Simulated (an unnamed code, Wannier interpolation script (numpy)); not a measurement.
## Strain and the Hall conductivities of MnGa

How sensitive is the Hall response of MnGa to the lattice?

Program: the unnamed code. Level of theory: PBE, plane waves, spinors with spin–orbit coupling; Wannier interpolation. Results are calculated unless marked as measured.

### 1. The structure

The structure is hexagonal, space group P-6m2 (No. 187). Conventional cell: a = 2.747 Å, b = 2.747 Å, c = 4.119 Å, α = 90.00°, β = 90.00°, γ = 120.00°. Nearest to Mn lie 6 Ga at 2.60 Å and 6 Mn at 2.75 Å. Nearest to Ga lie 6 Mn at 2.60 Å and 6 Ga at 2.75 Å. Farther neighbours are not listed.

The cell is taken from the Materials Project. The cell comes from a database of computed structures and need not be a phase that has been made.

### 2. The state with spin–orbit coupling, the unnamed code

Anomalous and spin Hall currents need spin–orbit coupling here, so the states are spinors from the start. The run fixes the density and the energy scale for the windows of the Wannier step. With the coupling on, the direction of the moments lowers the symmetry and decides which components may be finite. A path through the zone is solved too, as a test for the model.

Starting order: parallel moments, majority spin along (0.00, 0.00, 1.00).

File input.yaml:

```yaml
crystal:
  lattice:
    - [2.7474042958, 0.0, 0.0]
    - [-1.3737021479, 2.3793219146, 0.0]
    - [0.0, 0.0, 4.118838]
  atoms:
    - { symbol: Mn, position: [0.0, 0.0, 0.0], spin: 3.5, spin_axis: [0.0, 0.0, 1.0] }
    - { symbol: Ga, position: [0.33333333, 0.66666667, 0.5] }
kpoints:
  mp_grid: { grid: [9, 9, 5] }
  band_path:
    path:
      - [0.0, 0.0, 0.0]
      - [0.5, 0.0, 0.0]
      - [0.3333333333, 0.3333333333, 0.0]
      - [0.0, 0.0, 0.0]
      - [0.0, 0.0, 0.5]
      - [0.5, 0.0, 0.5]
    npoints: 15
scf:
  occupations: { method: fermi_dirac, width: 0.05 }
  n_extra_bands: 18
  max_iter: 120
hamiltonian:
  xc: pbe
  pseudopotentials: { kind: nc_fr }
magnetization:
  noncollinear: true
  spin_orbit: true
basis:
  ecutwfc: 1040.0
output:
  write_bands: true
  eigenvalues: true
checkpoint:
  write: ck
```

Command:

```bash
$ dft run input.yaml --threads 2 --pin off --max-ram 5120MiB --backend cpu --events-out ev --progress --plain --runs-dir out
```

Numbers of over 12 decimals in the logs are rounded to 6 here.

What it wrote:

```text
Warning: basis.ecutwfc = 1040 eV is below the records' recommended 1306.14654 eV, and the density's cutoff is lower with it unless basis.ecutrho_ratio is high enough to keep the records' density cutoff: compare with a run at a higher cutoff
scf.n_extra_bands = 18 over 28 filled bands (N_el = 28.0): the run solves 46 bands
Engine: dft, aarch64-unknown-linux-gnu
Pseudopotentials: kind: nc_fr
[...]
k-point 0: bands = [... 24 lower, 14.3642, 14.4545, 15.0774, 15.1264, 16.3390, 16.4210, 17.7582, 17.8094, ... 14 higher]
  k-point 1: bands = [... 24 lower, 14.4697, 14.8690, 15.0665, 15.1067, 16.3600, 16.4428, 17.7291, 17.7783, ... 14 higher]
  k-point 2: bands = [... 24 lower, 14.4936, 15.0170, 15.0765, 15.2381, 16.3927, 16.4770, 17.6822, 17.7306, ... 14 higher]
  k-point 56: bands = [... 24 lower, 14.1792, 14.3977, 14.5772, 15.4535, 15.7488, 17.0473, 17.6042, 17.6603, ... 14 higher]
[key lines of the parts left out:]
SCF converged after 17 iterations
Magnetization: |M| = 2.1002 μB,  M = (-0.0000, +0.0000, +2.1002) μB
Free energy (F): -5044.009182 eV
Fermi energy:    15.911889 eV
```

Wall time 57 s (2 threads of Arm Neoverse V2, shared host); peak memory 0.62 GiB.

Numbers from this step:

```
Fermi energy  : 15.91 eV
magnetization : 2.100 μB
```

The run ends ferromagnetic, in the typed pattern.

The cutoff lies under the one recommended for these potentials, to save time; total energies need not be converged at it.

### 3. Overlaps and projections

Hall sums need up to millions of k-points, far too many to solve directly. Wannier functions carry the Hamiltonian from a coarse mesh to any point. States in the frozen window are kept exactly on the mesh, and the wide outer window gives the s and p orbitals states to project on.

Trial orbitals: Mn 4s, Mn 4p, Mn 3d, Ga 4s and Ga 4p (26 spinor functions). The windows are counted from the Fermi energy of the run before: outer to 44.0 eV above it, frozen to 3.0 eV.

input.yaml, the sections that differ from step 2:

```yaml
kpoints:
  mp_grid: { grid: [9, 9, 5] }
checkpoint:
  read: ck
  post_process_only: true
output:
  wannier:
    kmesh: [6, 6, 4]
    projections:
      - { species: Mn, l: s, shell: 4 }
      - { species: Mn, l: p, shell: 4 }
      - { species: Mn, l: d, shell: 3 }
      - { species: Ga, l: s, shell: 4 }
      - { species: Ga, l: p, shell: 4 }
    seedname: w
    disentanglement: { window: [4.47, 59.87], frozen_window: [4.47, 18.91] }
# crystal, scf, hamiltonian, magnetization, basis: as in step 2
```

What it wrote:

```text
[...]
Mn: the file doesn't list 4p, so it is added from the neutral free atom
[...]
Crystal: 2 atoms, lattice volume = 26.925 Å³
Basis set: ecut = 1040 eV, 2031 PW (Γ)
Bands: 46, of which v1, the nominal top of the filled ones, is band 28 counted from 1 (27 counted from 0)
Symmetry: 6 space group operations + 6 with time reversal
[...]
k-points: 57 of 405 (time reversal used)
[...]
--- Band table (eV; the first three rows and the last of 57) ---
  k-point 0: bands = [... 24 lower, 14.3642, 14.4545, 15.0774, 15.1264, 16.3390, 16.4210, 17.7582, 17.8094, ... 14 higher]
  k-point 1: bands = [... 24 lower, 14.4697, 14.8690, 15.0665, 15.1067, 16.3600, 16.4428, 17.7291, 17.7783, ... 14 higher]
  k-point 2: bands = [... 24 lower, 14.4936, 15.0170, 15.0765, 15.2381, 16.3927, 16.4770, 17.6822, 17.7306, ... 14 higher]
  k-point 56: bands = [... 24 lower, 14.1792, 14.3977, 14.5772, 15.4535, 15.7488, 17.0473, 17.6042, 17.6603, ... 14 higher]
[key lines of the parts left out:]
Magnetization: |M| = 2.1002 μB,  M = (-0.0000, -0.0000, +2.1002) μB
Free energy (F): -5044.009182 eV
Fermi energy:    15.911889 eV
```

Run time: 1.8 min. Hardware: 2 threads; peak memory 1.4 GiB; 3.4 min of CPU time.

The run warns that some states missed the solver's threshold; the test on the path below shows whether that reached the model.

The run wrote the overlaps, projections and energies for the next step.

### 4. Sums over the zone

The Berry curvature peaks sharply where spin–orbit coupling splits states near the Fermi energy, so the sum is repeated on finer meshes, and a temperature smooths the occupation step.

A script picks the subspace from the projections, lowers the spread by a short descent, and takes spin and orbital operators from the orthonormalised projections. Pairs of states closer than 0.02 eV are damped in the spin and orbital sums (the key broadening serves the optics alone). Meshes are rounded to multiples of the Wannier mesh, and the results are averaged over the point group, which imposes its zeros and equalities. The tops of the windows are set anew from the energies on the Wannier mesh. The key l_leaves_out drops the listed p shells from the orbital operator. Vectors are given as (σ_yz, σ_zx, σ_xy). The axis is that of the majority spin, which the programs print as a positive magnetization (up less down electrons); the magnetic moment of electrons points against their spin, so papers that count along it give the other sign.

File berry.in:

```
seed = w
model = projections
fermi_energy = 15.91189
temperature = 100
threads = 2
electrons = 10
moments = -0.000 0.000 2.081  -0.000 0.000 -0.051
meshes = 24 24 16  48 48 32  72 72 48
reduce_mesh = true
outer_window = 4.47 59.00
frozen_window = 4.47 18.91
subspace_iterations = 15
spread_steps = 150
start = atomic
l_leaves_out = 2  # p shells of the metals
broadening = 0.05
plane = -0.5 -0.0 -0.5  1 0 0  0 0 1
plane_points = 61
node_window = 0.2
node_mesh = 14
tight_binding_limit = true
bands_file = bands.tsv
path = 0 0 0  0.5 -0 0  0.33333333 0.33333333 0  0 0 0  0 0 0.5  0.5 -0 0.5
check_window = 1.5
```

Command:

```bash
$ python berry.py berry.in
```

What it wrote:

```text
Wannier interpolation of Berry-phase quantities

 bands 84, functions 26, k-points 144 (6 6 4), neighbours 8
 states in the outer window: 48 to 65; frozen: 13 to 16
 subspace: Omega_I = 18.7960 A^2 after 15 iterations; least singular value of the projections 1.03e-01; spread descent 150 steps; share on the trial orbitals 0.9878
 total spread 25.0409 A^2
   n      centre (A)                     spread (A^2)
   1    0.3700    0.4965    0.2524     1.0170
   2   -0.3066    0.4532   -0.2615     1.0005
   3    0.0288    0.2925   -0.5237     0.9803
   4   -0.0859    0.3450    0.5013     0.9864
   5   -0.6005    0.2366    0.1383     1.0780
   6    0.6162    0.2933   -0.1629     1.0119
[...]
sums are averaged over 12 operations of the point group (6 with time reversal)
 Fermi level of the model for 10 electrons at 100 K: 15.9283 eV (+16 meV from the typed one)

 bands on the path within 1.5 eV of the Fermi level: miss against the run's own, r.m.s. 12.9 meV, largest 126 meV (826 levels)
 model ready after 22 s

 anomalous Hall conductivity at the Fermi level (S/cm)
   mesh            T = 0: yz          zx          xy    |  T: yz          zx          xy       seconds   points summed
   24   24   16          0.0         0.0      -322.3  |         0.0         0.0      -325.2       5.1      9216
   48   48   32          0.0         0.0      -227.5  |         0.0         0.0      -238.2       6.1     10800
   72   72   48          0.0         0.0      -255.5  |         0.0         0.0      -263.1      17.2     31248
 mesh 24 24 16: spin Hall z:xy x:yz y:zx     -16.9      25.5     200.8; orbital    2217.3    1415.8    1737.4; Nernst   0.000   0.000   0.028
 mesh 48 48 32: spin Hall z:xy x:yz y:zx     -27.9      14.2      95.7; orbital    2272.1    1361.2    1756.5; Nernst   0.000   0.000  -0.079
 mesh 72 72 48: spin Hall z:xy x:yz y:zx     -36.5      -0.1      13.8; orbital    2233.8    1375.3    1722.9; Nernst   0.000   0.000   0.210
 without the off-diagonal position elements, mesh 48 48 32, at T:         0.0         0.0      -246.1
 largest part removed by the averaging on the shifted mesh 24 24 16 (noise of model and mesh): ahc 22, shc 87, ohc 27

 at the Fermi level, T = 100 K: states below 9.996, density of states 2.181 /eV a cell
 anomalous Nernst conductivity yz zx xy (A/(m K)):     0.000     0.000     0.210
 plasma energies xx yy zz (eV):    4.349    4.349    5.769
 spin moment of the model (muB):    0.000    0.000    2.134
 orbital moment about the atoms (muB):   0.0000   0.0000   0.0222
 spin Hall conductivity ((hbar/e) S/cm); rows current, columns field
   x         0.0        0.0        0.0
             0.0        0.0       -0.1
             0.0      -13.8        0.0
   y         0.0        0.0        0.1
             0.0        0.0        0.0
            13.8        0.0        0.0
   z         0.0      -36.5        0.0
            36.5        0.0        0.0
             0.0        0.0        0.0
 orbital (atom-centred) Hall conductivity ((hbar/e) S/cm); rows current, columns field
   x         0.0        0.0        0.0
             0.0        0.0     1375.3
             0.0    -1722.9        0.0
   y         0.0        0.0    -1375.3
             0.0        0.0        0.0
          1722.9        0.0        0.0
   z         0.0     2233.8        0.0
         -2233.8        0.0        0.0
             0.0        0.0        0.0
[...]
curvature map on 61 x 61 points: largest |Omega| x y z (A^2)      126.5       84.4      149.4

 touching points of neighbouring bands within 0.2 eV: 19 found (5 s; the search isn't exhaustive)
    k (fractional)              lower band  E-EF (eV)  Chern number
  -0.2795  -0.2831   0.1404       10       0.144 line or unresolved
  -0.4339  -0.2823   0.1317       10       0.140 line or unresolved
  -0.2848  -0.4366   0.1361       10       0.147 line or unresolved
  -0.2841  -0.2801  -0.1357       10       0.136 line or unresolved
   0.2436  -0.4894  -0.2784       10       0.010 line or unresolved
   0.2448   0.2442  -0.2779       10       0.010 line or unresolved
   0.0047  -0.3849  -0.2805       10      -0.070 line or unresolved
  -0.4902   0.2454  -0.2804       10      -0.002 line or unresolved
  -0.2809  -0.4378  -0.1403       10       0.146 line or unresolved
   0.2443  -0.4888   0.2777       10       0.012 line or unresolved
  -0.4264  -0.2856  -0.1257       10       0.137 line or unresolved
  -0.3615   0.0015  -0.2838       10      -0.159 line or unresolved
   0.2447   0.2441   0.2794       10       0.007 line or unresolved
  -0.4904   0.2437   0.2823       10      -0.010 line or unresolved
   0.3701   0.0053  -0.2824       10      -0.109 line or unresolved
   0.0027   0.3574  -0.2835       10      -0.166       +1
   0.2002   0.2009   0.4762       10       0.146       -1
  -0.3665   0.3628  -0.2830       10      -0.140 line or unresolved
   0.4935   0.4807  -0.2429       10       0.193 line or unresolved

 done after 62 s
```

Elapsed: 62 s, on 2 threads; peak memory 0.65 GiB.

The model follows the run's bands within 1.5 eV of the Fermi energy to 13 meV r.m.s. and 126 meV at worst, inside the 50 and 400 meV that were set as limits.

On the meshes from coarse to fine the Hall conductivity along the spin axis at 100 K reads -325, -238 and -263 S/cm. The last step changes it by about 9 %.

On the meshes from coarse to fine the spin Hall component z:xy at 100 K reads -17, -28 and -36 (hbar/e) S/cm. The last step changes it by about 24 %, so the sum is not converged.

T = 100 K, mesh [72, 72, 48]. The anomalous Hall conductivity, xy by shift of the Fermi energy, zero at the neutral filling:

```
shift of the Fermi energy (eV)  anomalous Hall conductivity, xy (S/cm)
                         -1.50                                     778
                         -1.40                                     537
                         -1.30                                     490
                         -1.20                                    45.2
                         -1.10                                    -237
                         -1.00                                    -121
                         -0.90                                    -321
                         -0.80                                    -505
                         -0.65                                    -140
                         -0.55                                   -91.7
                         -0.45                                    -165
                         -0.35                                    -133
                         -0.25                                    -212
                         -0.15                                    -262
                         -0.05                                    -301
                          0.00                                    -263
                          0.05                                    -392
                          0.15                                    -473
                          0.25                                    -342
                          0.35                                    -692
                          0.45                                   -1152
                          0.55                                    -956
                          0.65                                    -411
                          0.80                                    -170
                          0.90                                    -213
                          1.00                                    -356
                          1.10                                    -222
                          1.20                                    -247
                          1.30                                    -266
                          1.40                                    -235
                          1.50                                    -208
```

T = 100 K, mesh [72, 72, 48]. Spin Hall conductivity, z:xy against shift of the Fermi energy, zero at the neutral filling:

shift of the Fermi energy (eV), spin Hall conductivity, z:xy ((hbar/e) S/cm) and a bar from the least value:
```
    -1.50       -548 
    -1.35       -261 #############
    -1.20        -92 ####################
    -1.05        -59 ######################
    -0.95        -14 ########################
    -0.80        125 ##############################
    -0.65        -27 #######################
    -0.50          8 #########################
    -0.35        -42 #######################
    -0.20        -40 #######################
    -0.05        -41 #######################
     0.00        -36 #######################
     0.05         -7 ########################
     0.20        -46 ######################
     0.35        -48 ######################
     0.50       -306 ###########
     0.65        -25 #######################
     0.80        -18 ########################
     0.95         -9 ########################
     1.05         -5 ########################
     1.20          3 #########################
     1.35        -25 #######################
     1.50        -38 #######################
```

### 5. Self-consistent run, the unnamed code

The cell is changed (volume strain -0.060, counted from the unstrained cell), and the chain is run anew.

Starting order: parallel moments, majority spin along (0.00, 0.00, 1.00).

The cell differs from the one that the last finished run ended in (a 2.747 → 2.691 Å, b 2.747 → 2.691 Å, c 4.119 → 4.035 Å).

input.yaml, the sections that differ from step 3:

```yaml
crystal:
  lattice:
    - [2.69131908, 0.0, 0.0]
    - [-1.34565954, 2.3307507, 0.0]
    - [0.0, 0.0, 4.03475649]
  atoms:
    - { symbol: Mn, position: [0.0, 0.0, 0.0], spin: 3.5, spin_axis: [0.0, 0.0, 1.0] }
    - { symbol: Ga, position: [0.33333333, 0.66666667, 0.5] }
kpoints:
  mp_grid: { grid: [9, 9, 5] }
  band_path:
    path:
      - [0.0, 0.0, 0.0]
      - [0.4999999994, 8.0e-10, 0.0]
      - [0.333333333, 0.3333333345, 0.0]
      - [0.0, 0.0, 0.0]
      - [0.0, 0.0, 0.5]
      - [0.4999999994, 8.0e-10, 0.5]
    npoints: 15
output:
  write_bands: true
  eigenvalues: true
checkpoint:
  write: ck
# scf, hamiltonian, magnetization, basis: as in step 3
```

Command:

```bash
$ dft run input.yaml --threads 2 --pin off --max-ram 5120MiB --backend cpu --events-out ev --progress --plain --runs-dir out
```

What it wrote:

```text
[...]
Crystal: 2 atoms, lattice volume = 25.309 Å³
Basis set: ecut = 1040 eV, 1959 PW (Γ)
Bands: 46, of which v1, the nominal top of the filled ones, is band 28 counted from 1 (27 counted from 0)
Symmetry: 6 space group operations + 6 with time reversal
[...]
k-points: 57 of 405 (time reversal used)
[...]
k-point 0: bands = [... 24 lower, 15.6257, 15.7157, 16.4324, 16.4808, 17.2871, 17.3688, 18.8390, 18.8903, ... 14 higher]
  k-point 1: bands = [... 24 lower, 15.7359, 15.8691, 16.4226, 16.4677, 17.3124, 17.3949, 18.8177, 18.8673, ... 14 higher]
  k-point 2: bands = [... 24 lower, 15.7704, 16.1808, 16.4009, 16.4374, 17.3539, 17.4379, 18.7725, 18.8212, ... 14 higher]
  k-point 56: bands = [... 24 lower, 15.3638, 15.3817, 15.6984, 16.4274, 17.0457, 18.1695, 19.0456, 19.2276, ... 14 higher]
[key lines of the parts left out:]
SCF converged after 20 iterations
Magnetization: |M| = 1.8274 μB,  M = (+0.0000, +0.0000, +1.8274) μB
Free energy (F): -5043.969121 eV
Fermi energy:    17.094666 eV
```

The job ended after 61 s (2 threads; peak memory 0.59 GiB; 2 min of CPU time).

Read from the output:

| Quantity | Value |
| --- | --- |
| Fermi energy | 17.09 eV |
| magnetization | 1.827 μB |

The run ends ferromagnetic, in the typed pattern.

### 6. The Wannier set

The Wannier step is made anew for this run.

Trial orbitals: Mn 4s, Mn 4p, Mn 3d, Ga 4s and Ga 4p (26 spinor functions). The windows are counted from the Fermi energy of the run before: outer to 45.8 eV above it, frozen to 3.0 eV.

input.yaml, the sections that differ from step 5:

```yaml
kpoints:
  mp_grid: { grid: [9, 9, 5] }
checkpoint:
  read: ck
  post_process_only: true
output:
  wannier:
    kmesh: [6, 6, 4]
    projections:
      - { species: Mn, l: s, shell: 4 }
      - { species: Mn, l: p, shell: 4 }
      - { species: Mn, l: d, shell: 3 }
      - { species: Ga, l: s, shell: 4 }
      - { species: Ga, l: p, shell: 4 }
    seedname: w
    disentanglement: { window: [5.24, 62.91], frozen_window: [5.24, 20.09] }
# crystal, scf, hamiltonian, magnetization, basis: as in step 5
```

What it wrote:

```text
[...]
Mn: the file doesn't list 4p, so it is added from the neutral free atom
[...]
Crystal: 2 atoms, lattice volume = 25.309 Å³
Basis set: ecut = 1040 eV, 1959 PW (Γ)
Bands: 46, of which v1, the nominal top of the filled ones, is band 28 counted from 1 (27 counted from 0)
Symmetry: 6 space group operations + 6 with time reversal
[...]
k-points: 57 of 405 (time reversal used)
[...]
--- Band table (eV; the first three rows and the last of 57) ---
  k-point 0: bands = [... 24 lower, 15.6257, 15.7157, 16.4324, 16.4808, 17.2871, 17.3688, 18.8390, 18.8903, ... 14 higher]
  k-point 1: bands = [... 24 lower, 15.7359, 15.8691, 16.4226, 16.4677, 17.3124, 17.3949, 18.8177, 18.8673, ... 14 higher]
  k-point 2: bands = [... 24 lower, 15.7704, 16.1808, 16.4009, 16.4374, 17.3539, 17.4379, 18.7725, 18.8212, ... 14 higher]
  k-point 56: bands = [... 24 lower, 15.3638, 15.3817, 15.6984, 16.4274, 17.0457, 18.1695, 19.0456, 19.2276, ... 14 higher]
[key lines of the parts left out:]
Magnetization: |M| = 1.8274 μB,  M = (-0.0000, +0.0000, +1.8274) μB
Free energy (F): -5043.969121 eV
Fermi energy:    17.094666 eV
```

It took 98 s on 2 threads; peak memory 1.3 GiB; 3.2 min of CPU time.

The run warns that some states missed the solver's threshold; the test on the path below shows whether that reached the model.

The run wrote the overlaps, projections and energies for the next step.

[end of part 1 of 2]

[Logs and program files are shortened in this print: banners, set-up blocks, solver, clock and traceback lines can be left out without a mark of their own.]

[Logs are printed without paths, hosts, clocks, repeated set-up lines and the standing remarks that a program may print on its own settings, such as how far it seeks lower states.]

[Hosts, paths, dates, database ids (printed as entryN), source tags and the programs' standing remarks are cut or masked in the printed files.]

[Where a cell is said to come from a database of computed structures, the database is the Materials Project.]

[Lattice constants of own cells that a recipe calls measured were typed without a cited source.]
